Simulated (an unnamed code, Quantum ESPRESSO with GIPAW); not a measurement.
# From 13C NMR to local structure in RbSrCO3F

A crystal of composition RbSrCO3F (one database entry, not always the ambient form) has the 13C spectrum and parameters below, calculated by GIPAW (PBEsol; shifts against TMS, scatter of the reference line 0.8 ppm; spans on the shift scale).

Simulated spectrum, 13C MAS at 40 kHz, 7.05 T (75.5 MHz), lines broadened by 0.8 ppm; rigid lattice, with dipolar and J couplings left out: a single narrow line at 174.5 ppm.

```csv
line,δ_iso (ppm),relative area,span (ppm),skew
A,174.5,1,72.1,1.00
```

What coordination and symmetry does each C site have?

A: skew ±1 point to an axis of order three or more.  The structure behind these values (space group P-6m2; other structures could give like values):

```csv
line,surroundings,neighbours,bonds (Å),site symmetry
A,CO3,3,1.297,-6m2
```

Wall times in the study that this comes from, which may hold more runs than are used here (PBEsol, RbSrCO3F, 7 atoms, k-mesh 4×4×4, cutoff 55 Ry), all on 4 MPI ranks of Arm Neoverse V1, shared host:

| program | run | wall time |
| --- | --- | --- |
| Quantum ESPRESSO | SCF | 39 s |
| Quantum ESPRESSO's gipaw.x | NMR shieldings | 3.8 min |

Each time is that of one step. Some steps read the files of earlier runs, which need not all be listed here.

[Banner, clock, file and message-heading lines were taken out of the pw.x and gipaw.x logs.]

[Logs are printed without paths, hosts, clocks, repeated set-up lines and the standing remarks that a program may print on its own settings, such as how far it seeks lower states.]

[Hosts, paths, dates, database ids (printed as entryN), source tags and the programs' standing remarks are cut or masked in the printed files.]

[This study's Quantum ESPRESSO runs used a patched development version (8.0dev).]
